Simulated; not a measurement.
## EuNi2As2: parallel and opposed starts

Aim: find out whether EuNi2As2 carries moments, and which collinear order costs least.

Method: LDA with U = 6 eV on Eu f; plane-wave spin-polarised DFT, collinear, default PAW files, self-consistent single point.

**Measured values to reproduce.**

“Spiral magnetic ordering of the Eu moments in EuNi2As2” (2018, arxiv:1811.07343) reports for EuNi2As2, tetragonal ThCr2Si2 type, by single-crystal neutron diffraction (Bi-flux-grown single crystal, 2 K): moment (ordered Eu moment, in the ab plane) 6.75 ± 0.06 μB [refined with spiral model; absorption correction was difficult for the irregularly shaped …].

This is a report of a sequence of runs, with most program output left out.

## (1) Set-up

The structure is tetragonal, space group I4/mmm (No. 139). The conventional cell has a = 4.087 Å, b = 4.087 Å, c = 10.127 Å, α = 90.00°, β = 90.00°, γ = 90.00°. Nearest to Eu lie 10 As at 3.20 to 3.69 Å and 8 Ni at 3.25 Å. Ni has 4 As at 2.35 Å and 4 Ni at 2.89 Å and 4 Eu at 3.25 Å nearest. Nearest to As lie 4 Ni at 2.35 Å and 5 As at 2.74 to 3.71 Å and 5 Eu at 3.20 to 3.69 Å. Farther neighbours are not listed.

As a file:

```cif
data_structure
_symmetry_space_group_name_H-M 'P 1'
_symmetry_Int_Tables_number 1
_cell_length_a 5.8302
_cell_length_b 5.8302
_cell_length_c 5.8302
_cell_angle_alpha 138.959
_cell_angle_beta 138.959
_cell_angle_gamma 59.437
_cell_volume 84.59
loop_
_atom_site_label
_atom_site_type_symbol
_atom_site_fract_x
_atom_site_fract_y
_atom_site_fract_z
_atom_site_occupancy
Eu1 Eu 0.00000 0.00000 0.00000 1
Ni2 Ni 0.75000 0.25000 0.50000 1
Ni3 Ni 0.25000 0.75000 0.50000 1
As4 As 0.63540 0.63540 0.00000 1
As5 As 0.36460 0.36460 0.00000 1
```

## (2) Run 1 (ferro +++)

The first start has every moment pointing the same way.

Contents of input.yaml:

```yaml
crystal:
  lattice:
    - [-2.0437191904, 2.0437191904, 5.0633895075]
    - [2.0437191904, -2.0437191904, 5.0633895075]
    - [2.0437191904, 2.0437191904, -5.0633895075]
  atoms:
    - { symbol: Eu, position: [0.0, 0.0, 0.0], spin: 7.0 }
    - { symbol: Ni, position: [0.75, 0.25, 0.5], spin: 1.0 }
    - { symbol: Ni, position: [0.25, 0.75, 0.5], spin: 1.0 }
    - { symbol: As, position: [0.63540339, 0.63540339, 0.0] }
    - { symbol: As, position: [0.36459661, 0.36459661, 0.0] }
magnetization:
  spin_polarized: true
kpoints:
  mp_grid: { grid: [14, 14, 14] }
hamiltonian:
  xc: lda
  hubbard:
    sites: [{ species: Eu, l: f, u_eff: 6.0 }]
    projectors: ortho-atomic
scf:
  occupations: { method: fermi_dirac, width: 0.1 }
  lower_state_search: "off"
checkpoint:
  write: ground.run
  compress: false
  write_wavefunctions: false
  write_every: 100000
```

On the command line:

```
> dft run input.yaml --threads 4 --pin off --max-ram 8192MiB --backend cpu --events-out ev --progress --plain --runs-dir out
```

The job ended after 62 s (4 threads of Arm Neoverse V2, shared host; peak memory 1.9 GiB; 3.9 min of CPU time).

Site moment by atom:

```
atom  site moment (μB)
 Eu1              6.88
 Ni2              0.00
 Ni3              0.00
 As4             -0.01
 As5             -0.01
```

The run ends ferromagnetic, with moments up to 6.88 μB; some typed moments fell under 0.15 μB.

## (3) Order 2, typed as ferri ++−

Opposed moments come next; the k mesh has the same density, so that energies compare.

Edit input.yaml of step 2 so:

```diff
@@ -8,3 +8,3 @@
     - { symbol: Ni, position: [0.75, 0.25, 0.5], spin: 1.0 }
-    - { symbol: Ni, position: [0.25, 0.75, 0.5], spin: 1.0 }
+    - { symbol: Ni, position: [0.25, 0.75, 0.5], spin: -1.0 }
     - { symbol: As, position: [0.63540339, 0.63540339, 0.0] }
```

It took 1.8 min on 4 threads; peak memory 1.9 GiB.

Site moment by atom:

```
atom  site moment (μB)
 Eu1              6.88
 Ni2              0.00
 Ni3              0.00
 As4             -0.01
 As5             -0.01
```

The run ends ferromagnetic, with moments up to 6.88 μB; some typed moments fell under 0.15 μB.

## (4) Order 3, typed as antiferro q=(0,1/2,0) +−+−−+

Wavevectors q are in fractions of the reciprocal vectors of the first cell as typed.

The cell is doubled to 10 atoms to hold this order.

input.yaml, the sections that differ from step 3:

```yaml
crystal:
  lattice:
    - [-2.0437191904, 2.0437191904, 5.0633895075]
    - [4.0874383808, -4.0874383808, 10.126779015]
    - [2.0437191904, 2.0437191904, -5.0633895075]
  atoms:
    - { symbol: Eu, position: [0.0, 0.0, 0.0], spin: 7.0 }
    - { symbol: Eu, position: [0.0, 0.5, 0.0], spin: -7.0 }
    - { symbol: Ni, position: [0.75, 0.125, 0.5], spin: 1.0 }
    - { symbol: Ni, position: [0.75, 0.625, 0.5], spin: -1.0 }
    - { symbol: Ni, position: [0.25, 0.375, 0.5], spin: -1.0 }
    - { symbol: Ni, position: [0.25, 0.875, 0.5], spin: 1.0 }
    - { symbol: As, position: [0.63540339, 0.317701695, 0.0] }
    - { symbol: As, position: [0.63540339, 0.817701695, 0.0] }
    - { symbol: As, position: [0.36459661, 0.182298305, 0.0] }
    - { symbol: As, position: [0.36459661, 0.682298305, 0.0] }
kpoints:
  mp_grid: { grid: [14, 7, 14] }
# magnetization, hamiltonian, scf, checkpoint: as in step 3
```

Wall time 3.4 min (4 threads); peak memory 7.4 GiB.

Site moment by atom:

```
atom  site moment (μB)
 Eu1              6.88
 Eu2             -6.88
 Ni3             -0.01
 Ni4              0.01
 Ni5              0.01
 Ni6             -0.01
 As7              0.00
 As8              0.00
 As9              0.00
As10              0.00
```

The run ends antiferromagnetic, with moments up to 6.88 μB; some typed moments fell under 0.15 μB, 0.0872 meV an atom above the first run in free energy.

## (5) Start 4: antiferro q=(0,1/2,0) +−+−+−

The cell is doubled to 10 atoms to hold this order.

Edit input.yaml of step 4 so:

```diff
@@ -10,4 +10,4 @@
     - { symbol: Ni, position: [0.75, 0.625, 0.5], spin: -1.0 }
-    - { symbol: Ni, position: [0.25, 0.375, 0.5], spin: -1.0 }
-    - { symbol: Ni, position: [0.25, 0.875, 0.5], spin: 1.0 }
+    - { symbol: Ni, position: [0.25, 0.375, 0.5], spin: 1.0 }
+    - { symbol: Ni, position: [0.25, 0.875, 0.5], spin: -1.0 }
     - { symbol: As, position: [0.63540339, 0.317701695, 0.0] }
```

It took 6.4 min on 4 threads; peak memory 7.2 GiB.

Residual by cycle:

cycle, log10 residual and a bar from the least value:
```
        1        1.4 ##############################
        2        0.5 #######################
        3        0.5 #######################
        4       -0.5 ###############
        5       -0.9 ############
        6       -1.1 ###########
        7       -1.3 #########
        8       -1.7 #######
        9       -2.6 
       10       -0.4 ################
```

The run was cut off at its time limit.

After 10 cycles the residual stands at 0.38.

## (6) Start 5: antiferro q=(1/2,1/2,1/2) +−+−+−

A self-consistent run from these starting moments shows which magnetic state they lead to.

The cell is doubled to 10 atoms to hold this order.

This run holds the same structure in another cell (a 5.830 → 11.660 Å, b 11.660 → 10.127 Å, c 5.830 → 4.087 Å, α 139.0 → 90.0°, β 139.0 → 69.5°, γ 59.4 → 29.7°).

input.yaml, the sections that differ from step 5:

```yaml
crystal:
  lattice:
    - [-4.0874383808, 4.0874383808, 10.126779015]
    - [0.0, 0.0, 10.126779015]
    - [0.0, 4.0874383808, 0.0]
  atoms:
    - { symbol: Eu, position: [0.0, 0.0, 0.0], spin: 7.0 }
    - { symbol: Eu, position: [0.5, 0.0, 0.0], spin: -7.0 }
    - { symbol: Ni, position: [0.0, 0.25, 0.5], spin: 1.0 }
    - { symbol: Ni, position: [0.5, 0.25, 0.5], spin: -1.0 }
    - { symbol: Ni, position: [0.5, 0.75, 0.5], spin: 1.0 }
    - { symbol: Ni, position: [0.0, 0.75, 0.5], spin: -1.0 }
    - { symbol: As, position: [0.0, 0.63540339, 0.0] }
    - { symbol: As, position: [0.5, 0.63540339, 0.0] }
    - { symbol: As, position: [0.0, 0.36459661, 0.0] }
    - { symbol: As, position: [0.5, 0.36459661, 0.0] }
kpoints:
  mp_grid: { grid: [7, 14, 14] }
# magnetization, hamiltonian, scf, checkpoint: as in step 5
```

It took 2.6 min on 4 threads; peak memory 3.6 GiB.

The run ends antiferromagnetic, with moments up to 6.89 μB; some typed moments fell under 0.15 μB, 0.464 meV an atom below the first run in free energy.

## (7) The states side by side

Lowest of the starts tried; no proof of the ground state; magnetic atoms are those with over 0.25 μB in the lowest state with moments; «order kept» is no where a typed moment turned over or fell under 0.15 μB. Ranking, by row:

```
                     typed order        final state  order kept  energy over the lowest (meV an atom)  energy (meV a magnetic atom)  largest moment (μB)  net moment (μB a cell)  atoms
antiferro q=(1/2,1/2,1/2) +-+-+-  antiferromagnetic          no                                     0                             0                6.885                       0     10
                       ferri ++-      ferromagnetic          no                                 0.464                         2.321                6.884                   7.025      5
                       ferro +++      ferromagnetic          no                                 0.464                         2.321                6.884                   7.025      5
    antiferro q=(0,1/2,0) +-+--+  antiferromagnetic          no                                 0.551                         2.757                6.882                       0     10
```

## (8) What came out

```yaml
lowest_state_found: antiferromagnetic (typed antiferro q=(1/2,1/2,1/2) +−+−+−)
largest_site_moment_in_that_state: 6.89 μB
net_moment_a_cell_in_that_state: 0 μB
next_state: ferromagnetic, 2.32 meV a magnetic atom higher
```

In words: Of the runs that finished, the antiferromagnetic state from the start «antiferro q=(1/2,1/2,1/2) +−+−+−» lies lowest, with moments up to 6.89 μB, 2.3 meV a magnetic atom below the next, a ferromagnetic state. Not in the ranking, since the run did not finish: «antiferro q=(0,1/2,0) +−+−+−».

What this leaves open: Only free energies at a smearing of 0.1 eV are compared; with states at the Fermi level the differences shift at zero width. Only the starts of this study were tried; further patterns, canted and longer-period orders are not in the ranking. Computed site moments are spin alone, inside a sphere; measured ones hold the orbital part as well. The cell is a computed entry of a database, at its computed volume; whether it is the phase that this substance takes at low temperature was not checked, so the results belong to this structure alone. The program's own search for lower states was off in the run that this rests on. The 4f shell is half filled, so it carries no orbital moment to first order.

Comparison with the measured values:

| quantity | measured | LDA with U = 6 eV on Eu f |
| --- | --- | --- |
| moment (Eu) (μB) | 6.75 | 6.89 (+2.0 %) |

Measured values from arxiv:1811.07343 (2018).

Verdict: The moment is off by +2.0 %. No cell relaxation is part of this session.

[Logs and program files are shortened in this print: banners, set-up blocks, solver, clock and traceback lines can be left out without a mark of their own.]

[Logs are printed without paths, hosts, clocks, repeated set-up lines and the standing remarks that a program may print on its own settings, such as how far it seeks lower states.]

[Hosts, paths, dates, database ids (printed as entryN), source tags and the programs' standing remarks are cut or masked in the printed files.]

[Where a cell is said to come from a database of computed structures, the database is the Materials Project.]
